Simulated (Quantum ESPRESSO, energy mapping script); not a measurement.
# Spin model of MnPt from collinear orders (isotropic strain to volume × 0.94)

Aim: the exchange couplings of MnPt from the energies of a few collinear orders, and the ordering temperature that they give.

Main program and level: Quantum ESPRESSO 7.5; PBE; plane waves, collinear spin, no spin–orbit coupling.

This is a report of a sequence of runs, with most program output left out.

## 1. Set-up

It takes space group P4/mmm (No. 123, tetragonal). The conventional cell has a = 2.772 Å, b = 2.772 Å, c = 3.585 Å, α = 90.00°, β = 90.00°, γ = 90.00°. Nearest to Mn lie 8 Pt at 2.66 Å and 4 Mn at 2.77 Å. Nearest to Pt lie 8 Mn at 2.66 Å and 4 Pt at 2.77 Å. Farther neighbours are not listed.

This cell differs from the given one by: isotropic strain to volume × 0.94. Atoms follow the cell and are not relaxed.

A plain semilocal functional is the cheapest rung. It tends to spread open shells too far. These runs use Quantum ESPRESSO.

## 2. Run 1 (parallel; cell A, 4 atoms)

Each cell gets its own parallel run on the same mesh, so that most of the mesh error cancels in the differences.

The potential files are GBRV's for PBE; pw.x takes the functional from them.

pw.in

```
&control
  calculation = 'scf'
  prefix = 'pw'
  outdir = './tmp/'
  pseudo_dir = './pseudo/'
  verbosity = 'low'
/
&system
  ibrav = 0
  nat = 4
  ntyp = 2
  ecutwfc = 45
  ecutrho = 360
  nbnd = 52
  occupations = 'smearing'
  smearing = 'fd'
  degauss = 0.00734986
  nspin = 2
  starting_magnetization(1) = 0.2333
/
&electrons
  conv_thr = 1.0e-08
  electron_maxstep = 120
  mixing_beta = 0.3
  mixing_mode = 'plain'
/
ATOMIC_SPECIES
  Mn 54.9380 Mn.upf
  Pt 195.0840 Pt.upf
CELL_PARAMETERS angstrom
  -2.77222869 0.00000000 0.00000000
  0.00000000 2.77222869 3.58528516
  0.00000000 2.77222869 -3.58528516
ATOMIC_POSITIONS crystal
  Mn 0.00000000 0.00000000 0.00000000
  Mn 0.00000000 0.50000000 0.50000000
  Pt 0.50000000 0.50000000 0.00000000
  Pt 0.50000000 0.00000000 0.50000000
K_POINTS automatic
  12 8 8 0 0 0
```

The run is started by

```console
$ OMP_NUM_THREADS=1 mpirun -n 8 pw.x -nk 8 -in pw.in > pw.out
```

Run time: 79 s. Hardware: 8 MPI ranks of Arm Neoverse V2, shared host; peak memory 1.1 GiB; 11 min of CPU time.

Spin moment in the sphere by atom:

| atom | spin moment in the sphere (μB) |
| --- | --- |
| Mn1 | 3.53 |
| Mn2 | 3.53 |
| Pt3 | 0.36 |
| Pt4 | 0.36 |

The run ends ferromagnetic.

## 3. Compensated +− start in cell A (4 atoms)

This order reverses 2 of the 4 neighbours at 2.77 Å, 2 of the 2 neighbours at 3.58 Å and 4 of the 4 neighbours at 3.92 Å, counted for an average magnetic atom.

pw.in, as its differences from that of step 2:

```diff
@@ -10,6 +10,6 @@
   nat = 4
-  ntyp = 2
+  ntyp = 3
   ecutwfc = 45
   ecutrho = 360
-  nbnd = 52
+  nbnd = 49
   occupations = 'smearing'
@@ -19,2 +19,3 @@
   starting_magnetization(1) = 0.2333
+  starting_magnetization(2) = -0.2333
 /
@@ -27,3 +28,4 @@
 ATOMIC_SPECIES
-  Mn 54.9380 Mn.upf
+  Mn1 54.9380 Mn.upf
+  Mn2 54.9380 Mn.upf
   Pt 195.0840 Pt.upf
@@ -34,4 +36,4 @@
 ATOMIC_POSITIONS crystal
-  Mn 0.00000000 0.00000000 0.00000000
-  Mn 0.00000000 0.50000000 0.50000000
+  Mn1 0.00000000 0.00000000 0.00000000
+  Mn2 0.00000000 0.50000000 0.50000000
   Pt 0.50000000 0.50000000 0.00000000
```

The job ended after 66 s (8 MPI ranks; peak memory 1.1 GiB; 8.7 min of CPU time).

Spin moment in the sphere by atom:

| atom | spin moment in the sphere (μB) |
| --- | --- |
| Mn1 | 3.49 |
| Mn2 | -3.49 |
| Pt3 | 0.00 |
| Pt4 | 0.00 |

The run ends antiferromagnetic, 69.85 meV a magnetic atom below the parallel order of its cell (energies taken at zero occupation width, not the printed F).

## 4. Run 3 (parallel; cell B, 4 atoms)

A new cell needs its own zero of energy.

This run holds the same structure in another cell (b 4.532 → 2.772 Å, c 4.532 → 7.171 Å, α 104.6 → 90.0°).

pw.in

```
&control
  calculation = 'scf'
  prefix = 'pw'
  outdir = './tmp/'
  pseudo_dir = './pseudo/'
  verbosity = 'low'
/
&system
  ibrav = 0
  nat = 4
  ntyp = 2
  ecutwfc = 45
  ecutrho = 360
  nbnd = 52
  occupations = 'smearing'
  smearing = 'fd'
  degauss = 0.00734986
  nspin = 2
  starting_magnetization(1) = 0.2333
/
&electrons
  conv_thr = 1.0e-08
  electron_maxstep = 120
  mixing_beta = 0.3
  mixing_mode = 'plain'
/
ATOMIC_SPECIES
  Mn 54.9380 Mn.upf
  Pt 195.0840 Pt.upf
CELL_PARAMETERS angstrom
  2.77222869 0.00000000 0.00000000
  0.00000000 2.77222869 0.00000000
  0.00000000 0.00000000 7.17057032
ATOMIC_POSITIONS crystal
  Mn 0.00000000 0.00000000 0.00000000
  Mn 0.00000000 0.00000000 0.50000000
  Pt 0.50000000 0.50000000 0.25000000
  Pt 0.50000000 0.50000000 0.75000000
K_POINTS automatic
  12 12 5 0 0 0
```

It took 44 s on 8 MPI ranks; peak memory 0.95 GiB; 5.8 min of CPU time.

The run ends ferromagnetic. For each magnetic atom its energy differs from the parallel run of the first cell by -1.08 meV, an error that one common reference would have brought in.

## 5. Compensated +− start in cell B (4 atoms)

This order reverses 0 of the 4 neighbours at 2.77 Å, 2 of the 2 neighbours at 3.58 Å and 0 of the 4 neighbours at 3.92 Å, counted for an average magnetic atom.

pw.in, as its differences from that of step 4:

```diff
@@ -10,6 +10,6 @@
   nat = 4
-  ntyp = 2
+  ntyp = 3
   ecutwfc = 45
   ecutrho = 360
-  nbnd = 52
+  nbnd = 49
   occupations = 'smearing'
@@ -19,2 +19,3 @@
   starting_magnetization(1) = 0.2333
+  starting_magnetization(2) = -0.2333
 /
@@ -27,3 +28,4 @@
 ATOMIC_SPECIES
-  Mn 54.9380 Mn.upf
+  Mn1 54.9380 Mn.upf
+  Mn2 54.9380 Mn.upf
   Pt 195.0840 Pt.upf
@@ -34,4 +36,4 @@
 ATOMIC_POSITIONS crystal
-  Mn 0.00000000 0.00000000 0.00000000
-  Mn 0.00000000 0.00000000 0.50000000
+  Mn1 0.00000000 0.00000000 0.00000000
+  Mn2 0.00000000 0.00000000 0.50000000
   Pt 0.50000000 0.50000000 0.25000000
```

Run time: 39 s. Hardware: 8 MPI ranks; peak memory 0.95 GiB; 5.2 min of CPU time.

The run ends antiferromagnetic, 75.61 meV a magnetic atom below the parallel order of its cell (energies taken at zero occupation width, not the printed F).

## 6. Parallel start in cell C (4 atoms)

This run holds the same structure in another cell (a 2.772 → 3.585 Å, b 2.772 → 3.921 Å, c 7.171 → 3.921 Å).

pw.in

```
&control
  calculation = 'scf'
  prefix = 'pw'
  outdir = './tmp/'
  pseudo_dir = './pseudo/'
  verbosity = 'low'
/
&system
  ibrav = 0
  nat = 4
  ntyp = 2
  ecutwfc = 45
  ecutrho = 360
  nbnd = 52
  occupations = 'smearing'
  smearing = 'fd'
  degauss = 0.00734986
  nspin = 2
  starting_magnetization(1) = 0.2333
/
&electrons
  conv_thr = 1.0e-08
  electron_maxstep = 120
  mixing_beta = 0.3
  mixing_mode = 'plain'
/
ATOMIC_SPECIES
  Mn 54.9380 Mn.upf
  Pt 195.0840 Pt.upf
CELL_PARAMETERS angstrom
  0.00000000 0.00000000 -3.58528516
  2.77222869 2.77222869 0.00000000
  2.77222869 -2.77222869 0.00000000
ATOMIC_POSITIONS crystal
  Mn 0.00000000 0.00000000 0.00000000
  Mn 0.00000000 0.50000000 0.50000000
  Pt 0.50000000 0.50000000 0.00000000
  Pt 0.50000000 0.00000000 0.50000000
K_POINTS automatic
  9 8 8 0 0 0
```

Elapsed: 32 s, on 8 MPI ranks; peak memory 0.94 GiB.

The run ends ferromagnetic. For each magnetic atom its energy differs from the parallel run of the first cell by 1.43 meV, an error that one common reference would have brought in.

## 7. Compensated +− start in cell C (4 atoms)

This order reverses 4 of the 4 neighbours at 2.77 Å, 0 of the 2 neighbours at 3.58 Å and 0 of the 4 neighbours at 3.92 Å, counted for an average magnetic atom.

pw.in, as its differences from that of step 6:

```diff
@@ -10,6 +10,6 @@
   nat = 4
-  ntyp = 2
+  ntyp = 3
   ecutwfc = 45
   ecutrho = 360
-  nbnd = 52
+  nbnd = 49
   occupations = 'smearing'
@@ -19,2 +19,3 @@
   starting_magnetization(1) = 0.2333
+  starting_magnetization(2) = -0.2333
 /
@@ -27,3 +28,4 @@
 ATOMIC_SPECIES
-  Mn 54.9380 Mn.upf
+  Mn1 54.9380 Mn.upf
+  Mn2 54.9380 Mn.upf
   Pt 195.0840 Pt.upf
@@ -34,4 +36,4 @@
 ATOMIC_POSITIONS crystal
-  Mn 0.00000000 0.00000000 0.00000000
-  Mn 0.00000000 0.50000000 0.50000000
+  Mn1 0.00000000 0.00000000 0.00000000
+  Mn2 0.00000000 0.50000000 0.50000000
   Pt 0.50000000 0.50000000 0.00000000
```

It took 27 s on 8 MPI ranks; peak memory 0.95 GiB; 3.6 min of CPU time.

The run ends antiferromagnetic, 396.81 meV a magnetic atom below the parallel order of its cell (energies taken at zero occupation width, not the printed F).

## 8. Parallel start in cell D (4 atoms)

The parallel order again, as the reference for this cell.

This run holds the same structure in another cell (a 3.585 → 3.921 Å, c 3.921 → 4.532 Å, α 90.0 → 115.6°, β 90.0 → 115.6°).

pw.in

```
&control
  calculation = 'scf'
  prefix = 'pw'
  outdir = './tmp/'
  pseudo_dir = './pseudo/'
  verbosity = 'low'
/
&system
  ibrav = 0
  nat = 4
  ntyp = 2
  ecutwfc = 45
  ecutrho = 360
  nbnd = 52
  occupations = 'smearing'
  smearing = 'fd'
  degauss = 0.00734986
  nspin = 2
  starting_magnetization(1) = 0.2333
/
&electrons
  conv_thr = 1.0e-08
  electron_maxstep = 120
  mixing_beta = 0.3
  mixing_mode = 'plain'
/
ATOMIC_SPECIES
  Mn 54.9380 Mn.upf
  Pt 195.0840 Pt.upf
CELL_PARAMETERS angstrom
  2.77222869 2.77222869 0.00000000
  2.77222869 -2.77222869 0.00000000
  -2.77222869 0.00000000 -3.58528516
ATOMIC_POSITIONS crystal
  Mn 0.00000000 0.00000000 0.00000000
  Mn 0.50000000 0.50000000 0.00000000
  Pt 0.25000000 0.75000000 0.50000000
  Pt 0.75000000 0.25000000 0.50000000
K_POINTS automatic
  9 9 9 0 0 0
```

The job ended after 42 s (8 MPI ranks; peak memory 0.97 GiB).

The run ends ferromagnetic. For each magnetic atom its energy differs from the parallel run of the first cell by -3.09 meV, an error that one common reference would have brought in.

## 9. Run 8 (compensated +−; cell D, 4 atoms)

This order reverses 4 of the 4 neighbours at 2.77 Å, 2 of the 2 neighbours at 3.58 Å and 0 of the 4 neighbours at 3.92 Å, counted for an average magnetic atom.

pw.in, as its differences from that of step 8:

```diff
@@ -10,6 +10,6 @@
   nat = 4
-  ntyp = 2
+  ntyp = 3
   ecutwfc = 45
   ecutrho = 360
-  nbnd = 52
+  nbnd = 49
   occupations = 'smearing'
@@ -19,2 +19,3 @@
   starting_magnetization(1) = 0.2333
+  starting_magnetization(2) = -0.2333
 /
@@ -27,3 +28,4 @@
 ATOMIC_SPECIES
-  Mn 54.9380 Mn.upf
+  Mn1 54.9380 Mn.upf
+  Mn2 54.9380 Mn.upf
   Pt 195.0840 Pt.upf
@@ -34,4 +36,4 @@
 ATOMIC_POSITIONS crystal
-  Mn 0.00000000 0.00000000 0.00000000
-  Mn 0.50000000 0.50000000 0.00000000
+  Mn1 0.00000000 0.00000000 0.00000000
+  Mn2 0.50000000 0.50000000 0.00000000
   Pt 0.25000000 0.75000000 0.50000000
```

Wall time 33 s (8 MPI ranks); peak memory 0.98 GiB; 4.4 min of CPU time.

The run ends antiferromagnetic, 313.57 meV a magnetic atom below the parallel order of its cell (energies taken at zero occupation width, not the printed F).

## 10. Run 9 (parallel; cell E, 4 atoms)

This run holds the same structure in another cell (a 3.921 → 2.772 Å, b 3.921 → 3.585 Å, c 4.532 → 5.544 Å, α 115.6 → 90.0°, β 115.6 → 90.0°).

pw.in

```
&control
  calculation = 'scf'
  prefix = 'pw'
  outdir = './tmp/'
  pseudo_dir = './pseudo/'
  verbosity = 'low'
/
&system
  ibrav = 0
  nat = 4
  ntyp = 2
  ecutwfc = 45
  ecutrho = 360
  nbnd = 52
  occupations = 'smearing'
  smearing = 'fd'
  degauss = 0.00734986
  nspin = 2
  starting_magnetization(1) = 0.2333
/
&electrons
  conv_thr = 1.0e-08
  electron_maxstep = 120
  mixing_beta = 0.3
  mixing_mode = 'plain'
/
ATOMIC_SPECIES
  Mn 54.9380 Mn.upf
  Pt 195.0840 Pt.upf
CELL_PARAMETERS angstrom
  -2.77222869 0.00000000 0.00000000
  0.00000000 0.00000000 -3.58528516
  0.00000000 -5.54445738 0.00000000
ATOMIC_POSITIONS crystal
  Mn 0.00000000 0.00000000 0.50000000
  Mn 0.00000000 0.00000000 0.00000000
  Pt 0.50000000 0.50000000 0.25000000
  Pt 0.50000000 0.50000000 0.75000000
K_POINTS automatic
  12 9 6 0 0 0
```

Wall time 66 s (8 MPI ranks); peak memory 1.1 GiB; 8.8 min of CPU time.

The run ends ferromagnetic. For each magnetic atom its energy differs from the parallel run of the first cell by 2.07 meV, an error that one common reference would have brought in.

## 11. Run 10 (compensated +−; cell E, 4 atoms)

This order reverses 2 of the 4 neighbours at 2.77 Å, 0 of the 2 neighbours at 3.58 Å and 4 of the 4 neighbours at 3.92 Å, counted for an average magnetic atom.

pw.in, as its differences from that of step 10:

```diff
@@ -10,6 +10,6 @@
   nat = 4
-  ntyp = 2
+  ntyp = 3
   ecutwfc = 45
   ecutrho = 360
-  nbnd = 52
+  nbnd = 49
   occupations = 'smearing'
@@ -19,2 +19,3 @@
   starting_magnetization(1) = 0.2333
+  starting_magnetization(2) = -0.2333
 /
@@ -27,3 +28,4 @@
 ATOMIC_SPECIES
-  Mn 54.9380 Mn.upf
+  Mn1 54.9380 Mn.upf
+  Mn2 54.9380 Mn.upf
   Pt 195.0840 Pt.upf
@@ -34,4 +36,4 @@
 ATOMIC_POSITIONS crystal
-  Mn 0.00000000 0.00000000 0.50000000
-  Mn 0.00000000 0.00000000 0.00000000
+  Mn1 0.00000000 0.00000000 0.50000000
+  Mn2 0.00000000 0.00000000 0.00000000
   Pt 0.50000000 0.50000000 0.25000000
```

The job ended after 59 s (8 MPI ranks; peak memory 1.1 GiB; 7.9 min of CPU time).

The run ends antiferromagnetic, 267.44 meV a magnetic atom below the parallel order of its cell (energies taken at zero occupation width, not the printed F).

## 12. The fit

Each energy difference is a sum of couplings weighted by the pairs that the order reverses. A few near shells are fitted to the differences by least squares. Energies are those extrapolated to zero occupation width, not the free energies F.

Energies from the parallel order of the same cell:

| order | atoms | energy (meV a magnetic atom) | moments (μB) | moments kept as typed | opposed neighbours at 2.77, 3.58, 3.92 Å |
| --- | --- | --- | --- | --- | --- |
| parallel in cell A | 4 | 0.00 | 3.53 | yes | 0, 0, 0 |
| compensated +− in cell A | 4 | -69.85 | 3.49 | yes | 2, 2, 4 |
| parallel in cell B | 4 | 0.00 | 3.54 | yes | 0, 0, 0 |
| compensated +− in cell B | 4 | -75.61 | 3.56 | yes | 0, 2, 0 |
| parallel in cell C | 4 | 0.00 | 3.51 | yes | 0, 0, 0 |
| compensated +− in cell C | 4 | -396.81 | 3.56 | yes | 4, 0, 0 |
| parallel in cell D | 4 | 0.00 | 3.52 | yes | 0, 0, 0 |
| compensated +− in cell D | 4 | -313.57 | 3.47 | yes | 4, 2, 0 |
| parallel in cell E | 4 | 0.00 | 3.53 | yes | 0, 0, 0 |
| compensated +− in cell E | 4 | -267.44 | 3.53 | yes | 2, 0, 4 |

Couplings from the energies, with E = −Σ J e·e over ordered pairs:

| pair | distance (Å) | neighbours | J (meV) |
| --- | --- | --- | --- |
| Mn–Mn | 2.77 | 4 | -41.9 |
| Mn–Mn | 3.58 | 2 | 14.2 |
| Mn–Mn | 3.92 | 4 | 2.38 |
| Mn–Mn | 4.53 | 8 | -6.07 |

These orders cannot tell some unfitted shells from fitted ones: the value at 2.77 Å holds J(2.77) + 2 J(6.20), the value at 3.58 Å holds J(3.58) + 4 J(6.60) and the value at 4.53 Å holds J(4.53) + 2 J(7.16); other unfitted shells add to the values wholly or in part.

Adding the shell at 5.31 Å gives -40, 25, 3.5, -5.0 and -6.1 meV, an exact solve that tests nothing.

Limits of this fit: it misses the energies by up to 70 meV, so no temperature is drawn.

## 13. Comparison

The first set of orders, under PBE, QE, GBRV, isotropic strain to volume × 1, took 68 min of CPU time summed over its finished orders (seed run apart), these 65 min.

| quantity | this set | first set |
| --- | --- | --- |
| J at 2.77 Å (2.83 Å in the first set), meV | -41.9 | -36.3 |
| J at 3.58 Å (3.66 Å in the first set), meV | 14.2 | 14.4 |
| J at 3.92 Å (4.00 Å in the first set), meV | 2.38 | 3.15 |
| J at 4.53 Å (4.63 Å in the first set), meV | -6.07 | -5.52 |

The coupling that led in the first set goes from -36.3 to -41.9 meV.

## 14. Outcome

| Quantity | Value |
| --- | --- |
| lowest order tried | compensated +− in cell C |
| largest fitted value (a combination of shells), Mn–Mn at 2.77 Å | -41.9 meV |

What this shows: Of the orders tried, MnPt (isotropic strain to volume × 0.94) prefers the order “compensated +− in cell C” under PBE, QE, GBRV, with 4 of 4 neighbours at 2.77 Å, 0 of 2 neighbours at 3.58 Å and 0 of 4 neighbours at 3.92 Å opposed. The largest fitted value is -42 meV, at 2.77 Å. It is a combination of shells that these orders cannot split, so neither its size nor its sign can be laid on that pair alone. The orders also reverse pairs at 5.31 Å, which are not fitted, so the fitted values hold their part too. No fitted order reverses the pairs at 5.54 Å, so their coupling is unknown and is set to zero in the model. With 5 differences for 4 couplings the fit misses by 70 meV at most, which is not small: farther shells, terms beyond the Heisenberg form or the mesh can cause that. In the fitted orders moments change by up to 1.5 % against the parallel run of the same cell, so their size stays put. Every order is gapless on its mesh at this level. In a metal exchange reaches farther, and a short model of fixed moments is less apt.

[Logs and program files are shortened in this print: banners, set-up blocks, solver, clock and traceback lines can be left out without a mark of their own.]

[Logs are printed without paths, hosts, clocks, repeated set-up lines and the standing remarks that a program may print on its own settings, such as how far it seeks lower states.]

[Hosts, paths, dates, database ids (printed as entryN), source tags and the programs' standing remarks are cut or masked in the printed files.]

[Where a cell is said to come from a database of computed structures, the database is the Materials Project.]
